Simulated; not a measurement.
# The ZnS/CdS superlattice along [001]: levels across the interface

Wanted: how the levels line up in the ZnS/CdS superlattice along [001]. Spin–orbit coupling is left out of the bands unless a step names it.

Method: DFT, LDA, plane-wave PAW, default files, scalar-relativistic.

Most raw output is cut from this account.

## 1. The starting structure

The cell holds 16 atoms: 4 Zn, 8 S and 4 Cd. Cell: a = 3.897 Å, b = 3.897 Å, c = 22.946 Å, α = 90.0°, β = 90.0°, γ = 90.0°. It derives from ZnS and CdS. How the cell was made: superlattice; lower half ZnS; upper half CdS; 8 atomic planes a side; in-plane lattice 5.5113 Å as the cubic edge; in-plane lattice (Å): 5.5113. The structure's axis is c.

Coordinates:

```cif
data_structure
_symmetry_space_group_name_H-M 'P 1'
_symmetry_Int_Tables_number 1
_cell_length_a 3.8970
_cell_length_b 3.8970
_cell_length_c 22.9459
_cell_angle_alpha 90.000
_cell_angle_beta 90.000
_cell_angle_gamma 90.000
_cell_volume 348.48
loop_
_atom_site_label
_atom_site_type_symbol
_atom_site_fract_x
_atom_site_fract_y
_atom_site_fract_z
_atom_site_occupancy
Zn1 Zn 0.00000 0.00000 0.00000 1
S2 S 0.50000 0.00000 0.05759 1
Zn3 Zn 0.50000 0.50000 0.11518 1
S4 S 0.00000 0.50000 0.17278 1
Zn5 Zn 0.00000 0.00000 0.23037 1
S6 S 0.50000 0.00000 0.28796 1
Zn7 Zn 0.50000 0.50000 0.34555 1
S8 S 0.00000 0.50000 0.40315 1
Cd9 Cd 0.00000 0.00000 0.46074 1
S10 S 0.50000 0.00000 0.52815 1
Cd11 Cd 0.50000 0.50000 0.59555 1
S12 S 0.00000 0.50000 0.66296 1
Cd13 Cd 0.00000 0.00000 0.73037 1
S14 S 0.50000 0.00000 0.79778 1
Cd15 Cd 0.50000 0.50000 0.86518 1
S16 S 0.00000 0.50000 0.93259 1
```

## 2. Relaxation

Atoms near a foreign or missing neighbour move off the ideal sites, so they are relaxed first.

The input, input.yaml:

```yaml
crystal:
  lattice:
    - [3.8970422478, 0.0, 0.0]
    - [0.0, 3.8970422478, 0.0]
    - [0.0, 0.0, 22.9459]
  atoms:
    - { symbol: Zn, position: [0.0, 0.0, 0.0] }
    - { symbol: S, position: [0.5, 0.0, 0.0575922605] }
    - { symbol: Zn, position: [0.5, 0.5, 0.115184521] }
    - { symbol: S, position: [0.0, 0.5, 0.1727767815] }
    - { symbol: Zn, position: [0.0, 0.0, 0.230369042] }
    - { symbol: S, position: [0.5, 0.0, 0.2879613025] }
    - { symbol: Zn, position: [0.5, 0.5, 0.3455535629] }
    - { symbol: S, position: [0.0, 0.5, 0.4031458234] }
    - { symbol: Cd, position: [0.0, 0.0, 0.4607380839] }
    - { symbol: S, position: [0.5, 0.0, 0.5281458234] }
    - { symbol: Cd, position: [0.5, 0.5, 0.5955535629] }
    - { symbol: S, position: [0.0, 0.5, 0.6629613025] }
    - { symbol: Cd, position: [0.0, 0.0, 0.730369042] }
    - { symbol: S, position: [0.5, 0.0, 0.7977767815] }
    - { symbol: Cd, position: [0.5, 0.5, 0.865184521] }
    - { symbol: S, position: [0.0, 0.5, 0.9325922605] }
kpoints:
  mp_grid: { grid: [6, 6, 1] }
scf:
  occupations: { method: fermi_dirac, width: 0.02 }
  n_extra_bands: 16
hamiltonian:
  xc: lda
  pseudopotentials: { kind: paw }
output:
  forces: true
relax:
  f_tol: 0.03
  max_steps: 40
  cell: { fix: [a, b, angles] }
```

Launch:

```bash
$ dft run input.yaml --threads 3 --pin off --max-ram 8192MiB --backend cpu --events-out ev --progress --plain --runs-dir out
```

It took 69 s on 3 threads of Intel Xeon at 2.80GHz (Skylake/Cascade Lake), shared host; peak memory 1.1 GiB; 3 min of CPU time.

Relaxation path:

| step | energy less that of the first step (eV) | largest force component (eV/Å) | pressure (GPa) | volume (Å³) |
| --- | --- | --- | --- | --- |
| 1 | 0.0000 | 1.6548 | -1.90 | 348.48 |
| 2 | -0.4389 | 0.4832 | -0.73 | 340.86 |
| 3 | -0.4720 | 0.0186 | -0.22 | 338.31 |
| 4 | -0.4723 | 0.0018 | -0.18 | 338.08 |
| 5* | -0.4703 | 0.0017 | -0.18 | 338.08 |

Relaxation steps marked * repeat the geometry before them on a plane-wave basis chosen anew for their cell, so energy and pressure can jump there.

Forces are held to the 4 operations that the run works with; a distortion that breaks them can't arise in this run.

| cell as run | before | after | change |
| --- | --- | --- | --- |
| a (Å) | 3.897 | 3.897 | +0.0 % |
| b (Å) | 3.897 | 3.897 | +0.0 % |
| c (Å) | 22.946 | 22.261 | -3.0 % |
| volume (Å³/atom) | 21.78 | 21.13 | -3.0 % |

The atoms that moved most (Å, as changes of fractional coordinates times the final cell):

| atom | dx | dy | dz | length |
| --- | --- | --- | --- | --- |
| S16 | 0.000 | 0.000 | 0.221 | 0.221 |
| S8 | 0.000 | 0.000 | -0.221 | 0.221 |
| Cd15 | 0.000 | 0.000 | 0.188 | 0.188 |
| Zn7 | 0.000 | 0.000 | -0.186 | 0.186 |
| S14 | 0.000 | 0.000 | 0.162 | 0.162 |
| S6 | 0.000 | 0.000 | -0.161 | 0.161 |
| Cd13 | 0.000 | 0.000 | 0.135 | 0.135 |
| Zn5 | 0.000 | 0.000 | -0.135 | 0.135 |

This step gave:

```
free energy         : -52424.0663 eV
Fermi energy        : 7.568 eV
gap by band count   : 1.281 eV
symmetry operations : 4
pressure            : -0.1763 GPa
```

The relaxation ends with a largest force component of 0.0017 eV/Å.

## 3. Bands by layer

The main run: states along the in-plane path, weighed by the side they lie on, with the projected DOS and the planar potential.

The input, input.yaml:

```yaml
crystal:
  lattice:
    - [3.8970422478, 0.0, 0.0]
    - [0.0, 3.8970422478, 0.0]
    - [0.0, 0.0, 22.2612901578]
  atoms:
    - { symbol: Zn, position: [0.0, 0.0, -0.0014683184] }
    - { symbol: S, position: [0.5, 0.0, 0.0550060196] }
    - { symbol: Zn, position: [0.5, 0.5, 0.1114300576] }
    - { symbol: S, position: [0.0, 0.5, 0.1678757966] }
    - { symbol: Zn, position: [0.0, 0.0, 0.2243116674] }
    - { symbol: S, position: [0.5, 0.0, 0.2807413708] }
    - { symbol: Zn, position: [0.5, 0.5, 0.3372031917] }
    - { symbol: S, position: [0.0, 0.5, 0.3932317451] }
    - { symbol: Cd, position: [0.0, 0.0, 0.4621135053] }
    - { symbol: S, position: [0.5, 0.0, 0.5306935514] }
    - { symbol: Cd, position: [0.5, 0.5, 0.5992759056] }
    - { symbol: S, position: [0.0, 0.5, 0.6678665041] }
    - { symbol: Cd, position: [0.0, 0.0, 0.7364499129] }
    - { symbol: S, position: [0.5, 0.0, 0.8050438269] }
    - { symbol: Cd, position: [0.5, 0.5, 0.8736201506] }
    - { symbol: S, position: [0.0, 0.5, 0.9425097844] }
kpoints:
  mp_grid: { grid: [6, 6, 2] }
scf:
  occupations: { method: fermi_dirac, width: 0.02 }
  n_extra_bands: 18
hamiltonian:
  xc: lda
  pseudopotentials: { kind: paw }
output:
  forces: true
  stress: true
  write_potential: true
  volumetric_format: []
  dos:
    projected: true
    de: 0.05
    e_range: [-30, 12]
    nscf_kmesh: { grid: [10, 10, 2] }
    method: { smearing: { sigma: 0.1, scheme: gaussian } }
  eigenstates:
    kpoints:
      - [0.5, 0.5, 0.0]
      - [0.46428571, 0.46428571, 0.0]
      - [0.42857143, 0.42857143, 0.0]
      - [0.39285714, 0.39285714, 0.0]
      - [0.35714286, 0.35714286, 0.0]
      - [0.32142857, 0.32142857, 0.0]
      # [... 26 more points ...]
      - [0.5, 0.4, 0.0]
      - [0.5, 0.45, 0.0]
    e_range: [-8.0, 6.0]
    unfold:
      supercell_matrix: [[1, 0, 0], [0, 1, 0], [0, 0, 1]]
      layers: { axis: 3, edges: [0.11278, 0.29037, 0.60296, 0.79037] }
```

Run time: 1.9 min. Hardware: 3 threads; peak memory 1.5 GiB.

Numbers from this step:

```
free energy                                    : -52424.0678 eV
Fermi energy                                   : 7.569 eV
symmetry operations                            : 8
pressure                                       : -0.1744 GPa
gap on the k-mesh                              : 1.281 eV
zero of energy                                 : valence-band maximum
share of occupied states in no projected shell : 0.0115 of the occupied states in the window
```

A(k,E), total over k along the path and E. Zero: valence-band maximum.

Ten even steps from '0' (0.1 eV⁻¹) to '9' (26.0 eV⁻¹), each cell a mean:
```
11221122422100000111000000011122211
22122332122111111100000000112221122
33223211002321212211011110122222333
00110000100021111112210222111011100
11000000000111111110112111100000011
00000000000000000000000000000000000
00000000000000000000000000000000000
00000000000000000000000000000000000
00000000000000000000000000000000000
00000000000011111100000000000000000
00000000122232223232221221000000000
00000023222212222323344343331000000
00013432222232122111111223324431000
55652111223211112322211100023334655
54222232221122122011000000000223245
00111122111000000110100000000000100
22211111100111111001011011111112222
00011121111000000011111222222221000
22111100000000000000111111111112222
22211111110000000001111011111111222
88888998887777777778888999999998888
44443333344444444434433333333333444
```
Columns: k along the path (Å⁻¹) from 0 to 2.75; rows upwards: E (eV) from -7.05 to 5.49.

A(k,E), ZnS middle over k along the path and E. Zero: valence-band maximum.

Ten even steps from '0' (0.0 eV⁻¹) to '9' (9.0 eV⁻¹), each cell a mean:
```
01111111201000000000000000000011110
11001221121000000000000000001110011
11111000002211111100001000111111111
00000000000011011112110111000000000
00000000000001111000000000000000000
00000000000000000000000000000000000
00000000000000000000000000000000000
00000000000000000000000000000000000
00000000000000000000000000000000000
00000000000000000000000000000000000
00000000111111111111100000000000000
00000011111101111111122232111000000
00002211101111011000011112311210000
22321000011101111111100000022112322
32100011121122122000000000000111123
00111121100000000000100000000000100
00000000000000000000000000000000000
00011011110000000011000001111110000
22211100000000000000111101111112222
22221111110000000001111011111111222
88888998887777777777878999999988888
33323333444555555544433333322222333
```
Columns: k along the path (Å⁻¹) from 0 to 2.75; rows upwards: E (eV) from -7.05 to 5.49.

A(k,E), CdS middle over k along the path and E. Zero: valence-band maximum.

Values in eV⁻¹, 12 rows by 16 columns, each cell a mean:
```
0.8 1.0 1.0 1.1 1.2 0.8 0.7 0.8 0.7 0.5 0.1 0.1 0.5 1.0 1.0 0.9
1.2 1.2 1.2 0.7 0.3 0.7 0.6 0.6 0.6 0.4 0.5 0.6 0.7 1.2 1.3 1.2
0.4 0.3 0.1 0.1 0.4 0.3 0.4 0.3 0.4 0.6 0.6 0.5 0.3 0.0 0.2 0.5
0.0 0.0 0.0 0.0 0.0 0.3 0.2 0.3 0.1 0.0 0.0 0.0 0.0 0.0 0.0 0.0
0.0 0.0 0.0 0.0 0.0 0.0 0.1 0.1 0.0 0.0 0.0 0.0 0.0 0.0 0.0 0.0
0.0 0.0 0.0 0.1 0.6 1.0 1.2 1.1 0.9 0.7 0.8 0.9 0.1 0.0 0.0 0.0
0.1 0.3 1.1 1.3 1.2 1.2 1.4 1.3 1.2 1.2 1.0 1.2 1.6 1.1 0.2 0.1
2.5 2.0 1.3 1.1 1.2 0.8 0.5 0.6 0.7 0.6 0.6 0.4 0.7 1.3 2.2 2.6
0.2 0.5 0.7 0.6 0.4 0.3 0.1 0.3 0.4 0.6 0.3 0.2 0.2 0.2 0.2 0.2
1.1 0.9 0.7 0.6 0.4 0.4 0.4 0.4 0.5 0.7 1.0 1.1 1.1 1.1 1.1 1.1
0.0 0.0 0.0 0.0 0.0 0.0 0.0 0.0 0.0 0.1 0.1 0.1 0.1 0.1 0.0 0.0
1.4 1.3 0.8 0.5 0.2 0.1 0.0 0.1 0.1 0.4 0.6 0.6 1.0 1.2 1.2 1.3
```
Columns: k along the path (Å⁻¹) from 0 to 2.75; rows upwards: E (eV) from -7.05 to 5.49.

Peaks of A(k,E) at the labelled points: for each region the eleven nearest the zero at most, each over 6 % of that point's highest, and the highest may be left out; weight and spread sum the levels within three half widths or 0.3 eV, so near peaks share levels. Peaks of the spectral function, the first 40 of 96 rows:

| point | weight on | E (eV) | A (1/eV) | weight near the peak | rms spread of levels (eV) |
| --- | --- | --- | --- | --- | --- |
| M | total | -5.05 | 19.8 | 4 | 0.028 |
| M | total | -4.13 | 24.97 | 4 | 0.004 |
| M | total | -2.93 | 14.64 | 4 | 0.071 |
| M | total | -2.79 | 16.09 | 10 | 0.165 |
| M | total | -2.51 | 40.52 | 14 | 0.175 |
| M | total | -2.25 | 26.4 | 10 | 0.126 |
| M | total | 3.11 | 12.77 | 2 | 0.003 |
| M | total | 3.97 | 31.77 | 6 | 0.024 |
| M | total | 4.57 | 13.6 | 4 | 0.105 |
| M | total | 4.77 | 13.63 | 4 | 0.105 |
| M | total | 5.41 | 9.951 | 2 | 0.028 |
| M | ZnS middle | -5.81 | 7.113 | 2.58 | 0.136 |
| M | ZnS middle | -5.03 | 9.064 | 1.57 | 0.022 |
| M | ZnS middle | -2.93 | 5.576 | 1.517 | 0.07 |
| M | ZnS middle | -2.79 | 5.25 | 2.007 | 0.146 |
| M | ZnS middle | -2.51 | 3.679 | 2.338 | 0.225 |
| M | ZnS middle | -2.25 | 5.689 | 1.392 | 0.124 |
| M | ZnS middle | 3.11 | 1.648 | 0.258 | 0.003 |
| M | ZnS middle | 3.97 | 5.268 | 0.933 | 0.021 |
| M | ZnS middle | 4.57 | 1.166 | 0.696 | 0.085 |
| M | ZnS middle | 4.77 | 3.601 | 0.696 | 0.085 |
| M | ZnS middle | 5.39 | 2.647 | 0.523 | 0.028 |
| M | CdS middle | -6.79 | 7.055 | 1.444 | 0.037 |
| M | CdS middle | -4.15 | 8.115 | 1.32 | 0.003 |
| M | CdS middle | -2.49 | 11.37 | 2.653 | 0.119 |
| M | CdS middle | -2.25 | 4.498 | 2.535 | 0.107 |
| M | CdS middle | 3.11 | 2.993 | 0.472 | 0.003 |
| M | CdS middle | 3.97 | 7.041 | 1.213 | 0.018 |
| M | CdS middle | 4.57 | 3.677 | 0.756 | 0.091 |
| M | CdS middle | 4.77 | 1.453 | 0.756 | 0.091 |
| M | CdS middle | 5.39 | 1.328 | 0.255 | 0.028 |
| Γ | total | -2.59 | 15.66 | 4 | 0.051 |
| Γ | total | -2.15 | 13.16 | 2 | 0 |
| Γ | total | -1.79 | 13.3 | 2 | 0 |
| Γ | total | -1.31 | 18.59 | 6 | 0.055 |
| Γ | total | -1.23 | 23.12 | 6 | 0.055 |
| Γ | total | -0.49 | 16.03 | 4 | 0.046 |
| Γ | total | -0.41 | 16.05 | 5 | 0.135 |
| Γ | total | -0.11 | 8.966 | 5 | 0.18 |
| Γ | total | -0.01 | 13.67 | 3 | 0.057 |

The DOS has structure finer than the step of the table below, so its rows give means over 1 eV, whole bins alone (the curve runs from -15.0 to 5.88 eV). Peaks (eV: height): total -7.8: 60.5, -7.5: 63.7, -6.5: 62.0, -6.1: 63.7; S 3p -7.8: 4.25, -6.5: 6.00, -4.4: 5.83, -1.7: 14.3; Zn 3d -6.5: 54.9, -6.1: 61.7; Cd 4d -7.8: 55.5, -7.5: 61.7; S 3s -12.2: 30.1.

* holds the states left over by the projection beside any projected weight of its own, shared among the starred shells. The DOS by E, zero at the valence-band maximum; means over each step; 7 of 9 lines; values in states/eV/cell:

| E (eV) | total | S 3p | Zn 3d | Cd 4d | S 3s | Cd 5s | Zn 4s |
| --- | --- | --- | --- | --- | --- | --- | --- |
| -14 | 0.00134 | 0 | 0 | 0 | 8.5e-4 | 2.1e-5 | 4.5e-4 |
| -13 | 3.79 | 0.0248 | 0.0513 | 0.0579 | 2.80 | 0.276 | 0.568 |
| -12 | 12.2 | 0.0328 | 0.284 | 0.657 | 10.4 | 0.471 | 0.335 |
| -11 | 0 | 0 | 0 | 0 | 0 | 0 | 0 |
| -10 | 0 | 0 | 0 | 0 | 0 | 0 | 0 |
| -9 | 0 | 0 | 0 | 0 | 0 | 0 | 0 |
| -8 | 27.3 | 1.52 | 0.121 | 25.4 | 0.0615 | 0.112 | 0.0354 |
| -7 | 23.4 | 1.42 | 9.51 | 11.8 | 0.381 | 0.127 | 0.165 |
| -6 | 29.3 | 1.18 | 27.3 | 0.267 | 0.207 | 0.0544 | 0.241 |
| -5 | 6.02 | 3.59 | 0.624 | 0.101 | 0.181 | 0.448 | 1.01 |
| -4 | 6.62 | 3.89 | 0.493 | 0.280 | 0.367 | 1.12 | 0.356 |
| -3 | 8.04 | 6.29 | 0.474 | 0.269 | 0.253 | 0.265 | 0.173 |
| -2 | 14.0 | 11.9 | 0.561 | 0.477 | 0.158 | 0.163 | 0.118 |
| -1 | 11.5 | 10.0 | 0.447 | 0.468 | 0.0597 | 0.0576 | 0.0372 |
| 0 | 1.81 | 1.60 | 0.0719 | 0.0874 | 0.00475 | 0.00428 | 0.00230 |
| 1 | 0.0133 | 0.00113 | 0 | 0 | 0.00406 | 0.00627 | 0.00164 |
| 2 | 0.313 | 0.0686 | 7.0e-4 | 0.00137 | 0.0666 | 0.136 | 0.0283 |
| 3 | 3.35 | 0.585 | 0.00549 | 0.00626 | 0.324 | 0.946 | 0.440 |
| 4 | 10.1 | 1.71 | 0.0197 | 0.0184 | 0.437 | 1.79 | 1.53 |
| 5 | 8.67 | 1.44 | 0.0148 | 0.0139 | 0.122 | 0.980 | 1.12 |

Sums over each group's atoms; a table of it gives point samples, which can step over narrow peaks. DOS of the group against E, zero at the valence-band maximum; 7 of 14 lines; values in states/eV:

| E (eV) | other atoms: S 3p | other atoms: Zn 3d | other atoms: Cd 4d | other atoms: S 3s | ZnS middle: Zn 3d | CdS middle: Cd 4d | ZnS middle: S 3p |
| --- | --- | --- | --- | --- | --- | --- | --- |
| -14 | 0 | 0 | 0 | 0 | 0 | 0 | 0 |
| -13 | 0.0134 | 0.0173 | 0.0116 | 1.47 | 0.00811 | 4.7e-4 | 0.00649 |
| -12 | 0.0123 | 0.221 | 0.326 | 5.75 | 0.0804 | 0.103 | 0.00263 |
| -11 | 0 | 0 | 0 | 0 | 0 | 0 | 0 |
| -10 | 0 | 0 | 0 | 0 | 0 | 0 | 0 |
| -9 | 0 | 0 | 0 | 0 | 0 | 0 | 0 |
| -8 | 1.85 | 0.0508 | 20.9 | 0.0225 | 0.00145 | 8.27 | 5.9e-5 |
| -7 | 0.209 | 0.169 | 4.98 | 0.457 | 0.00899 | 2.55 | 0.00179 |
| -6 | 0.522 | 19.8 | 0.277 | 0.349 | 6.89 | 0.0164 | 0.121 |
| -5 | 3.10 | 0.621 | 0.0852 | 0.143 | 0.225 | 0.00829 | 1.06 |
| -4 | 2.99 | 0.387 | 0.249 | 0.307 | 0.107 | 0.0897 | 0.300 |
| -3 | 5.00 | 0.397 | 0.189 | 0.177 | 0.146 | 0.0555 | 1.16 |
| -2 | 8.57 | 0.398 | 0.343 | 0.124 | 0.133 | 0.122 | 1.35 |
| -1 | 7.82 | 0.345 | 0.360 | 0.0465 | 0.119 | 0.121 | 1.23 |
| 0 | 0.661 | 0.0274 | 0.0393 | 9.7e-4 | 0.00856 | 0.0146 | 0.0838 |
| 1 | 2.7e-5 | 0 | 0 | 1.5e-4 | 0 | 0 | 0 |
| 2 | 0.0470 | 5.1e-4 | 0.00114 | 0.0425 | 9.4e-5 | 4.7e-4 | 0.00193 |
| 3 | 0.414 | 0.00328 | 0.00356 | 0.255 | 0.00102 | 0.00128 | 0.0284 |
| 4 | 1.40 | 0.0157 | 0.0154 | 0.319 | 0.00508 | 0.00512 | 0.200 |
| 5 | 0.940 | 0.0104 | 0.00837 | 0.0720 | 0.00372 | 0.00270 | 0.200 |

This run's widths, added to any smearing of the DOS itself: Gaussian 0.15 eV, Lorentzian 0.2 eV plus 0.08 an eV of depth. Table of intensity by binding energy, zero at the valence-band maximum; values in % of the maximum within 13 eV:

| binding energy (eV) | 21.2 eV | 60 eV | 150 eV | 1486.7 eV | 5414.7 eV |
| --- | --- | --- | --- | --- | --- |
| -1.0 | 1.73 | 0.613 | 0.553 | 0.658 | 0.633 |
| -0.5 | 2.76 | 0.805 | 0.757 | 0.869 | 0.826 |
| 0.0 | 8.95 | 1.74 | 1.76 | 1.89 | 1.72 |
| 0.5 | 28.5 | 4.51 | 4.86 | 4.96 | 4.46 |
| 1.0 | 47.0 | 7.00 | 7.85 | 7.77 | 7.04 |
| 1.5 | 53.5 | 7.90 | 9.05 | 8.86 | 8.21 |
| 2.0 | 51.5 | 7.77 | 9.00 | 8.81 | 8.50 |
| 2.5 | 43.4 | 7.07 | 8.24 | 8.13 | 8.26 |
| 3.0 | 31.2 | 5.98 | 7.04 | 6.94 | 7.43 |
| 3.5 | 19.7 | 5.28 | 5.91 | 6.25 | 7.48 |
| 4.0 | 22.1 | 6.56 | 7.52 | 7.89 | 10.2 |
| 4.5 | 25.9 | 8.27 | 10.4 | 9.78 | 12.1 |
| 5.0 | 23.0 | 10.3 | 13.9 | 11.4 | 11.3 |
| 5.5 | 22.4 | 17.8 | 27.1 | 18.1 | 12.8 |
| 6.0 | 47.1 | 45.8 | 78.9 | 45.6 | 26.7 |
| 6.5 | 63.5 | 60.5 | 90.7 | 60.1 | 38.4 |
| 7.0 | 62.4 | 61.3 | 37.6 | 61.4 | 54.7 |
| 7.5 | 96.3 | 96.6 | 19.4 | 96.7 | 96.0 |
| 8.0 | 75.1 | 74.3 | 11.8 | 74.3 | 74.6 |
| 8.5 | 28.1 | 27.6 | 5.73 | 27.8 | 27.9 |
| 9.0 | 12.4 | 12.2 | 3.37 | 12.4 | 12.7 |
| 9.5 | 6.92 | 6.86 | 2.34 | 7.24 | 7.80 |
| 10.0 | 4.46 | 4.54 | 1.83 | 5.10 | 6.08 |
| 10.5 | 3.14 | 3.42 | 1.62 | 4.31 | 6.00 |
| 11.0 | 2.33 | 3.02 | 1.72 | 4.59 | 7.75 |
| 11.5 | - | 3.43 | 2.41 | 6.69 | 13.4 |
| 12.0 | - | 5.00 | 4.07 | 11.8 | 26.0 |
| 12.5 | - | 4.97 | 4.25 | 12.5 | 28.4 |
| 13.0 | - | 3.02 | 2.56 | 7.37 | 16.7 |
| 13.5 | - | 1.79 | 1.42 | 3.94 | 8.52 |
| 14.0 | - | 1.20 | 0.888 | 2.34 | 4.74 |
| 14.5 | - | 0.898 | 0.629 | 1.58 | 3.00 |
| 15.0 | - | - | - | - | - |

Maxima picked by a test of local sharpness, so broad peaks and shoulders can be missing; peaks within 0.45 eV of a curve's cut are left out. Valence peaks, by row:

| photon energy (eV) | binding energy (eV) | height (% of the maximum within 13 eV) | main shell | its share (%) |
| --- | --- | --- | --- | --- |
| 21.2 | 7.648 | 100 | Cd 4d | 89.82 |
| 21.2 | 6.448 | 63.78 | Zn 3d | 60.42 |
| 21.2 | 4.498 | 25.95 | S 3p | 76.83 |
| 21.2 | 1.698 | 55.02 | S 3p | 92.73 |
| 60 | 12.25 | 5.469 | Cd 4d | 45.36 |
| 60 | 7.598 | 100 | Cd 4d | 94.42 |
| 60 | 6.398 | 60.95 | Zn 3d | 73.39 |
| 150 | 12.3 | 4.6 | S 3s | 69.96 |
| 150 | 6.298 | 100 | Zn 3d | 97.87 |
| 150 | 1.748 | 9.399 | S 3p | 65.91 |
| 1487 | 12.3 | 13.5 | S 3s | 74.71 |
| 1487 | 7.598 | 100 | Cd 4d | 93.97 |
| 1487 | 6.398 | 60.54 | Zn 3d | 72.2 |
| 1487 | 1.748 | 9.219 | S 3p | 51.44 |
| 5415 | 12.3 | 30.44 | S 3s | 84.62 |
| 5415 | 7.648 | 100 | Cd 4d | 95.84 |
| 5415 | 4.548 | 12.14 | Cd 4d | 24.91 |
| 5415 | 1.798 | 8.764 | S 3p | 42.96 |

The planar mean, electrostatic potential oscillates, so the rows of the table below give means over windows of 1.48 Å about each position, cut where the curve ends. Its first 14 maxima inside the range that stand out by 2 % of the span (Å: eV): 0.4: -2.22, 1.9: -2.24, 3.0: -2.22, 4.5: -2.23, 5.5: -2.22, 7.0: -2.22, 8.0: -2.23, 9.5: -0.827, 11.0: -0.848, 12.6: -0.805, 14.1: -0.789, 15.6: -0.809, 17.2: -0.817, 18.7: -0.797. Its first 14 minima: 1.2: -2.85, 2.5: -2.92, 3.7: -2.85, 5.0: -2.92, 6.2: -2.86, 7.6: -2.90, 8.6: -2.62, 10.2: -2.71, 11.9: -2.31, 13.4: -2.70, 14.8: -2.31, 16.3: -2.67, 18.0: -2.31, 19.4: -2.72.

From the valence-band maximum. Table of planar mean, electrostatic potential by z; means over each step:

z (Å), planar mean, electrostatic potential (eV) and a bar from the least value:
```
     0.74      -2.61 
     2.22      -2.56 ##
     3.70      -2.59 #
     5.18      -2.54 ##
     6.66      -2.61 
     8.14      -2.55 ##
     9.62      -1.79 ##########################
    11.10      -1.70 #############################
    12.58      -1.71 #############################
    14.06      -1.72 #############################
    15.54      -1.69 ##############################
    17.02      -1.74 ############################
    18.50      -1.68 ##############################
    19.98      -1.80 ##########################
    21.46      -2.48 ####
```

(Continued in part 2 of 2.)

[Logs are printed without paths, hosts, clocks, repeated set-up lines and the standing remarks that a program may print on its own settings, such as how far it seeks lower states.]

[Hosts, paths, dates, database ids (printed as entryN), source tags and the programs' standing remarks are cut or masked in the printed files.]

[Maps of the electrostatic potential energy from the program leave out the sawtooth potential of an applied field or a dipole correction, so their vacuum need not be flat; work functions include it.]
